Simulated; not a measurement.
# Cost against accuracy in the optics of ZrCl (model structure)

Settings are changed, step by step, from a base run on ZrCl (model structure). The structure is a model built here, which may or may not match a known phase.

Program: an electronic-structure code. Level of theory: DFT, PBE, plane-wave PAW, default files, scalar-relativistic, independent-particle optical response without local fields. Results are calculated unless marked as measured.

Most raw output is cut from this account.

**1. Starting point**

The cell holds 4 atoms: 2 Zr and 2 Cl. Cell: a = 3.265 Å, b = 3.265 Å, c = 35.786 Å, α = 90.0°, β = 90.0°, γ = 120.0°. All Br replaced by Cl in a single layer of ZrBr. Vacuum lies along c. The height across the vacuum is the one that the program set for its solve, not the one typed.

**2. Relaxation**

Spectra hang on bond lengths, so the cell is first brought to its minimum.

This step: DFT, PBE, plane-wave PAW, default files, scalar-relativistic, relaxation.

input.yaml reads:

```yaml
crystal:
  lattice:
    - [3.2646886, 0.0, 0.0]
    - [-1.63234431, 2.82730327, 0.0]
    - [0.0, 0.0, 22.34130055]
  atoms:
    - { symbol: Zr, position: [0.0, 0.0, 0.55217765] }
    - { symbol: Zr, position: [0.33333333, 0.66666667, 0.44782235] }
    - { symbol: Cl, position: [0.0, 0.0, 0.36587472] }
    - { symbol: Cl, position: [0.33333333, 0.66666667, 0.63412528] }
  periodic: [true, true, false]
kpoints:
  mp_grid: { grid: [9, 9, 1] }
scf:
  occupations: { method: fermi_dirac, width: 0.05 }
hamiltonian:
  xc: pbe
  pseudopotentials: { kind: paw }
output:
  forces: true
  stress: true
relax:
  f_tol: 0.02
  max_steps: 50
  cell: {}
```

On the command line:

```
> dft run input.yaml --threads 4 --pin off --max-ram 8192MiB --backend cpu --events-out ev --progress --plain --runs-dir out
```

Wall time 6.5 s (4 threads of AMD EPYC 9R14 (Zen 4), shared host); peak memory 0.72 GiB.

With the open boundary the program solves in a cell lengthened to 35.8 Å along the normal; volumes below are of that cell.

The steps of the relaxation:

| step | energy less that of the first step (eV) | largest force component (eV/Å) | volume (Å³) |
| --- | --- | --- | --- |
| 1 | 0.0000 | 1.5665 | 330.32 |
| 2 | -0.0837 | 1.3587 | 339.87 |
| 3 | -0.2193 | 0.1819 | 345.08 |
| 4 | -0.2241 | 0.0174 | 349.12 |
| 5 | -0.2244 | 0.0135 | 348.08 |
| 6* | -0.2248 | 0.0133 | 348.08 |

Relaxation steps marked * repeat the geometry before them on a plane-wave basis chosen anew for their cell, so energy and pressure can jump there.

The run keeps the 12 symmetry operations that it works with, so distortions that break them were not tested.

```
cell as run  before  after  change
      a (Å)   3.265  3.351  +2.7 %
      b (Å)   3.265  3.351  +2.7 %
```

The atoms that moved most (Å, along periodic axes as changes of fractional coordinates times the final cell, across vacuum about the mean position):

```csv
atom,dx,dy,dz,length
Zr2,0.000,0.000,-0.092,0.092
Zr1,0.000,0.000,0.092,0.092
Cl4,0.000,0.000,0.061,0.061
Cl3,0.000,0.000,-0.061,0.061
```

Final coordinates:

```cif
data_structure
_symmetry_space_group_name_H-M 'P 1'
_symmetry_Int_Tables_number 1
_cell_length_a 3.3513
_cell_length_b 3.3513
_cell_length_c 35.7861
_cell_angle_alpha 90.000
_cell_angle_beta 90.000
_cell_angle_gamma 120.000
_cell_volume 348.08
loop_
_atom_site_label
_atom_site_type_symbol
_atom_site_fract_x
_atom_site_fract_y
_atom_site_fract_z
_atom_site_occupancy
Zr1 Zr 0.00000 0.00000 0.34731 1
Zr2 Zr 0.33333 0.66667 0.27699 1
Cl3 Cl 0.00000 0.00000 0.22671 1
Cl4 Cl 0.33333 0.66667 0.39759 1
```

The relaxation ends with a largest force component of 0.013 eV/Å.

**3. Spectrum**

With the density converged, the vertical transitions are summed over the zone.

This step: DFT, PBE, plane-wave PAW, default files, scalar-relativistic, independent-particle optical response without local fields.

input.yaml reads:

```yaml
crystal:
  lattice:
    - [3.3513234838, 5.9e-09, 0.0]
    - [-1.675661747, 2.9023312703, 0.0]
    - [0.0, 0.0, 21.12]
  atoms:
    - { symbol: Zr, position: [0.0, 0.0, 0.5595733213] }
    - { symbol: Zr, position: [0.3333333333, 0.6666666667, 0.4404266787] }
    - { symbol: Cl, position: [0.0, 0.0, 0.3552220113] }
    - { symbol: Cl, position: [0.3333333333, 0.6666666667, 0.6447779887] }
kpoints:
  mp_grid: { grid: [12, 12, 1] }
scf:
  occupations: { method: fermi_dirac, width: 0.05 }
hamiltonian:
  xc: pbe
  pseudopotentials: { kind: paw }
output:
  optics:
    e_range: [0, 10]
    de: 0.05
    sigma: 0.1
    drude_damping: 0.03
    nscf_kmesh: { grid: [21, 21, 1] }
    bands: { spectra_wanted_up_to: 10 }
```

Wall time 29 s (4 threads); peak memory 1.5 GiB.

This step gave:

```
strongest absorbance peak                           : 7.969 eV
peak absorbance                                     : 17.34 %
bands summed                                        : 56
spectra valid up to                                 : 15.50 eV
program's estimate of the k-sum error in Im epsilon : 0.41 %
electrons in the f-sum                              : 29.49
```

The absorbance of the free sheet, E ∥ x or y has structure finer than the step of the table below, so its rows give means over 0.25 eV, whole bins alone (the curve runs from 0.3 to 10 eV). Peaks (eV: height): 1.100: 12.6, 1.850: 16.9, 4.200: 16.9, 5.600: 13.5, 7.500: 16.1, 7.950: 17.3, 8.700: 16.5.

The absorbance of the free sheet, E ∥ x or y by photon energy; means over each step:

```csv
photon energy (eV),"absorbance of the free sheet, E ∥ x or y (%)"
0.50,3.09
0.75,5.30
1.00,10.5
1.25,9.84
1.50,10.3
1.75,13.9
2.00,12.2
2.25,8.12
2.50,5.84
2.75,6.25
3.00,6.46
3.25,5.24
3.50,4.60
3.75,8.39
4.00,12.7
4.25,16.1
4.50,12.6
4.75,10.2
5.00,11.1
5.25,12.1
5.50,12.5
5.75,10.5
6.00,4.78
6.25,4.11
6.50,5.45
6.75,6.31
7.00,10.2
7.25,12.4
7.50,15.5
7.75,14.8
8.00,16.3
8.25,12.5
8.50,14.4
8.75,16.1
9.00,14.0
9.25,12.0
9.50,10.0
9.75,10.1
```

**4. Open boundary along the normal**

A sheet's results per area should not hang on the cell's height; this step tests that.

Changes to input.yaml since step 3:

```diff
@@ -10,2 +10,3 @@
     - { symbol: Cl, position: [0.3333333333, 0.6666666667, 0.6447779887] }
+  periodic: [true, true, false]
 kpoints:
```

It took 55 s on 4 threads; peak memory 2 GiB.

This step gave:

* strongest absorbance peak: 7.967 eV
* peak absorbance: 17.29 %
* bands summed: 66
* spectra valid up to: 15.82 eV
* program's estimate of the k-sum error in Im epsilon: 0.4 %
* electrons in the f-sum: 29.71

The absorbance of the free sheet has structure finer than the step of the table below, so its rows give means over 0.25 eV, whole bins alone (the curve runs from 0.3 to 10 eV). Peaks (eV: height): base run 1.100: 12.6, 1.850: 16.9, 4.200: 16.9, 5.600: 13.5, 7.500: 16.1, 7.950: 17.3, 8.700: 16.5; open boundary along the normal 1.100: 12.6, 1.850: 16.9, 4.200: 16.9, 5.600: 13.5, 7.500: 16.0, 7.950: 17.3, 8.750: 16.5.

The runs together. Absorbance of the free sheet against photon energy; means over each step:

```
photon energy (eV)  base run (%)  open boundary along the normal (%)
              0.50          3.09                                3.09
              0.75          5.30                                5.30
              1.00          10.5                                10.5
              1.25          9.84                                9.84
              1.50          10.3                                10.3
              1.75          13.9                                13.9
              2.00          12.2                                12.2
              2.25          8.12                                8.12
              2.50          5.84                                5.83
              2.75          6.25                                6.25
              3.00          6.46                                6.46
              3.25          5.24                                5.24
              3.50          4.60                                4.60
              3.75          8.39                                8.39
              4.00          12.7                                12.7
              4.25          16.1                                16.1
              4.50          12.6                                12.6
              4.75          10.2                                10.2
              5.00          11.1                                11.1
              5.25          12.1                                12.1
              5.50          12.5                                12.5
              5.75          10.5                                10.5
              6.00          4.78                                4.78
              6.25          4.11                                4.11
              6.50          5.45                                5.45
              6.75          6.31                                6.31
              7.00          10.2                                10.2
              7.25          12.4                                12.5
              7.50          15.5                                15.5
              7.75          14.8                                14.8
              8.00          16.3                                16.4
              8.25          12.5                                12.8
              8.50          14.4                                14.1
              8.75          16.1                                16.0
              9.00          14.0                                13.9
              9.25          12.0                                12.5
              9.50          10.0                                10.2
              9.75          10.1                                10.1
```

The strongest peak stays at 7.97 eV, at 1.9 times the base run's time.

**5. Biaxial strain, x -2.0 %, y -2.0 %**

Deforming the cell changes overlaps and with them gaps and oscillator strengths.

input.yaml, the sections that differ from step 4:

```yaml
crystal:
  lattice:
    - [3.2842970141, 5.8e-09, 0.0]
    - [-1.6421485121, 2.8442846449, 0.0]
    - [0.0, 0.0, 21.12]
  atoms:
    - { symbol: Zr, position: [0.0, 0.0, 0.5595733213] }
    - { symbol: Zr, position: [0.3333333333, 0.6666666667, 0.4404266787] }
    - { symbol: Cl, position: [0.0, 0.0, 0.3552220113] }
    - { symbol: Cl, position: [0.3333333333, 0.6666666667, 0.6447779887] }
output:
  optics:
    e_range: [0, 10]
    de: 0.05
    sigma: 0.1
    drude_damping: 0.03
    nscf_kmesh: { grid: [24, 24, 1] }
    bands: { spectra_wanted_up_to: 10 }
# kpoints, scf, hamiltonian: as in step 4
```

Wall time 32 s (4 threads); peak memory 1.7 GiB.

Read-outs, printed or worked out from the files:

| Item | Value |
| --- | --- |
| strongest absorbance peak | 8.201 eV |
| peak absorbance | 18.81 % |
| bands summed | 55 |
| spectra valid up to | 15.32 eV |
| program's estimate of the k-sum error in Im epsilon | 0.18 % |
| electrons in the f-sum | 29.54 |

The atoms keep their fractional positions in the strained cell; they aren't relaxed.

The absorbance of the free sheet has structure finer than the step of the table below, so its rows give means over 0.25 eV, whole bins alone (the curve runs from 0.3 to 10 eV). Peaks (eV: height): base run 1.100: 12.6, 1.850: 16.9, 4.200: 16.9, 5.600: 13.5, 7.500: 16.1, 7.950: 17.3, 8.700: 16.5; biaxial strain, x -2.0 %, y -2.0 % 1.150: 12.9, 1.900: 16.7, 4.350: 16.6, 5.550: 13.8, 8.200: 18.8, 8.950: 17.4.

The runs together. Absorbance of the free sheet against photon energy; means over each step:

| photon energy (eV) | base run (%) | biaxial strain, x -2.0 %, y -2.0 % (%) |
| --- | --- | --- |
| 0.50 | 3.09 | 3.28 |
| 0.75 | 5.30 | 5.27 |
| 1.00 | 10.5 | 9.43 |
| 1.25 | 9.84 | 11.4 |
| 1.50 | 10.3 | 10.9 |
| 1.75 | 13.9 | 13.4 |
| 2.00 | 12.2 | 13.8 |
| 2.25 | 8.12 | 8.58 |
| 2.50 | 5.84 | 6.39 |
| 2.75 | 6.25 | 6.25 |
| 3.00 | 6.46 | 6.76 |
| 3.25 | 5.24 | 6.58 |
| 3.50 | 4.60 | 6.28 |
| 3.75 | 8.39 | 6.12 |
| 4.00 | 12.7 | 12.2 |
| 4.25 | 16.1 | 15.5 |
| 4.50 | 12.6 | 14.6 |
| 4.75 | 10.2 | 11.7 |
| 5.00 | 11.1 | 10.1 |
| 5.25 | 12.1 | 11.0 |
| 5.50 | 12.5 | 13.0 |
| 5.75 | 10.5 | 13.2 |
| 6.00 | 4.78 | 8.81 |
| 6.25 | 4.11 | 4.30 |
| 6.50 | 5.45 | 5.06 |
| 6.75 | 6.31 | 5.54 |
| 7.00 | 10.2 | 8.81 |
| 7.25 | 12.4 | 10.5 |
| 7.50 | 15.5 | 12.8 |
| 7.75 | 14.8 | 15.3 |
| 8.00 | 16.3 | 15.9 |
| 8.25 | 12.5 | 16.9 |
| 8.50 | 14.4 | 13.2 |
| 8.75 | 16.1 | 15.0 |
| 9.00 | 14.0 | 16.6 |
| 9.25 | 12.0 | 13.6 |
| 9.50 | 10.0 | 12.4 |
| 9.75 | 10.1 | 11.8 |

The strongest peak goes from 7.97 to 8.20 eV, at about the same cost.

**6. One more variant**

In this try the input is made faulty on purpose, to show what that does.

Changes to input.yaml since step 5:

```diff
@@ -2,4 +2,4 @@
   lattice:
-    - [3.2842970141, 5.8e-09, 0.0]
-    - [-1.6421485121, 2.8442846449, 0.0]
+    - [3.3513234838, 5.9e-09, 0.0]
+    - [-1.675661747, 2.9023312703, 0.0]
     - [0.0, 0.0, 21.12]
@@ -14,2 +14,3 @@
   occupations: { method: fermi_dirac, width: 0.05 }
+  max_iter: 60
 hamiltonian:
@@ -23,3 +24,4 @@
     drude_damping: 0.03
-    nscf_kmesh: { grid: [24, 24, 1] }
+    nscf_kmesh: { grid: [1, 1, 1] }
     bands: { spectra_wanted_up_to: 10 }
+    kdotp_interpolation: "off"
```

Wall time 2.2 s (4 threads); peak memory 0.57 GiB; 6.9 s of CPU time.

The run finished. A setting was moved off its sound value on purpose, so it serves as a test and not as the result.

The fault put into the input: one k-point with the interpolation off (output.optics.kdotp_interpolation = "off" and output.optics.nscf_kmesh.grid = [1, 1, 1]).

The cure is to go back to the base run's input.

**7. Sum at the mesh points, 21×21×1**

How good is the plain sum over mesh points?

Changes to input.yaml since step 6:

```diff
@@ -14,3 +14,2 @@
   occupations: { method: fermi_dirac, width: 0.05 }
-  max_iter: 60
 hamiltonian:
@@ -24,4 +23,4 @@
     drude_damping: 0.03
-    nscf_kmesh: { grid: [1, 1, 1] }
+    nscf_kmesh: { grid: [21, 21, 1] }
+    kdotp_interpolation: "off"
     bands: { spectra_wanted_up_to: 10 }
-    kdotp_interpolation: "off"
```

Run time: 11 s. Hardware: 4 threads; peak memory 0.98 GiB; 41 s of CPU time.

This step gave:

* bands summed: 56
* spectra valid up to: 15.55 eV
* electrons in the f-sum: 29.49

The sum runs over mesh points 0.10 Å⁻¹ apart with no interpolation, so peaks are partly noise of the mesh, and the Drude plasma energy, a sum over the Fermi surface, isn't converged.

The absorbance of the free sheet has structure finer than the step of the table below, so its rows give means over 0.25 eV, whole bins alone (the curve runs from 0.3 to 10 eV). Peaks (eV: height): base run 1.100: 12.6, 1.850: 16.9, 4.200: 16.9, 5.600: 13.5, 7.500: 16.1, 7.950: 17.3, 8.700: 16.5; sum at the mesh points, 21×21×1 1.100: 13.9, 1.850: 16.8, 4.200: 16.9, 5.600: 13.9, 8.000: 17.0, 8.750: 16.7, 9.850: 12.8.

The runs together. Table of absorbance of the free sheet by photon energy; means over each step:

```
photon energy (eV)  base run (%)  sum at the mesh points, 21×21×1 (%)
              0.50          3.09                                 3.30
              0.75          5.30                                 5.12
              1.00          10.5                                 10.6
              1.25          9.84                                 9.61
              1.50          10.3                                 10.2
              1.75          13.9                                 14.1
              2.00          12.2                                 12.2
              2.25          8.12                                 8.29
              2.50          5.84                                 5.74
              2.75          6.25                                 6.23
              3.00          6.46                                 6.54
              3.25          5.24                                 5.07
              3.50          4.60                                 4.75
              3.75          8.39                                 8.37
              4.00          12.7                                 12.6
              4.25          16.1                                 16.1
              4.50          12.6                                 12.5
              4.75          10.2                                 10.2
              5.00          11.1                                 11.1
              5.25          12.1                                 12.3
              5.50          12.5                                 12.3
              5.75          10.5                                 10.5
              6.00          4.78                                 4.66
              6.25          4.11                                 4.21
              6.50          5.45                                 5.41
              6.75          6.31                                 6.38
              7.00          10.2                                 10.0
              7.25          12.4                                 12.5
              7.50          15.5                                 15.5
              7.75          14.8                                 15.0
              8.00          16.3                                 16.4
              8.25          12.5                                 12.3
              8.50          14.4                                 14.5
              8.75          16.1                                 16.3
              9.00          14.0                                 13.5
              9.25          12.0                                 12.6
              9.50          10.0                                 9.43
              9.75          10.1                                 10.5
```

**8. Settings drawn wide**

A setting or two is moved away from the usual value to see whether the spectrum cares.

Changes to input.yaml since step 7:

```diff
@@ -13,3 +13,3 @@
 scf:
-  occupations: { method: fermi_dirac, width: 0.05 }
+  occupations: { method: tetrahedron }
 hamiltonian:
@@ -17,2 +17,3 @@
   pseudopotentials: { kind: paw }
+  dispersion: d3bj
 output:
@@ -24,3 +25,2 @@
     nscf_kmesh: { grid: [21, 21, 1] }
-    kdotp_interpolation: "off"
     bands: { spectra_wanted_up_to: 10 }
```

The job ended after 5.3 s (4 threads; peak memory 0.65 GiB; 19 s of CPU time).

**9. Results**

| Property | Result |
| --- | --- |
| strongest absorbance peak | 7.97 eV |
| peak absorbance | 17.3 % |

In the base run the highest peak of the absorbance, the carriers’ rise at the lowest energies apart, is 17.3 % of normally incident light, at 7.97 eV (E ∥ x, up to 10 eV). The carriers' damping of 0.03 eV is typed, not computed; it shapes the response at the lowest energies. The run has no spin polarisation; magnetic order or correlation, untested here, could change the spectrum. In the base run the cell is 21.1 Å high, and the in-plane polarisability is (ε − 1) times that height over 4π; a run in another cell uses its own height. The Fermi-Dirac width of 0.05 eV acts as an electron temperature of 580 K in the carriers' term.

[Logs are printed without paths, hosts, clocks, repeated set-up lines and the standing remarks that a program may print on its own settings, such as how far it seeks lower states.]

[Hosts, paths, dates, database ids (printed as entryN), source tags and the programs' standing remarks are cut or masked in the printed files.]
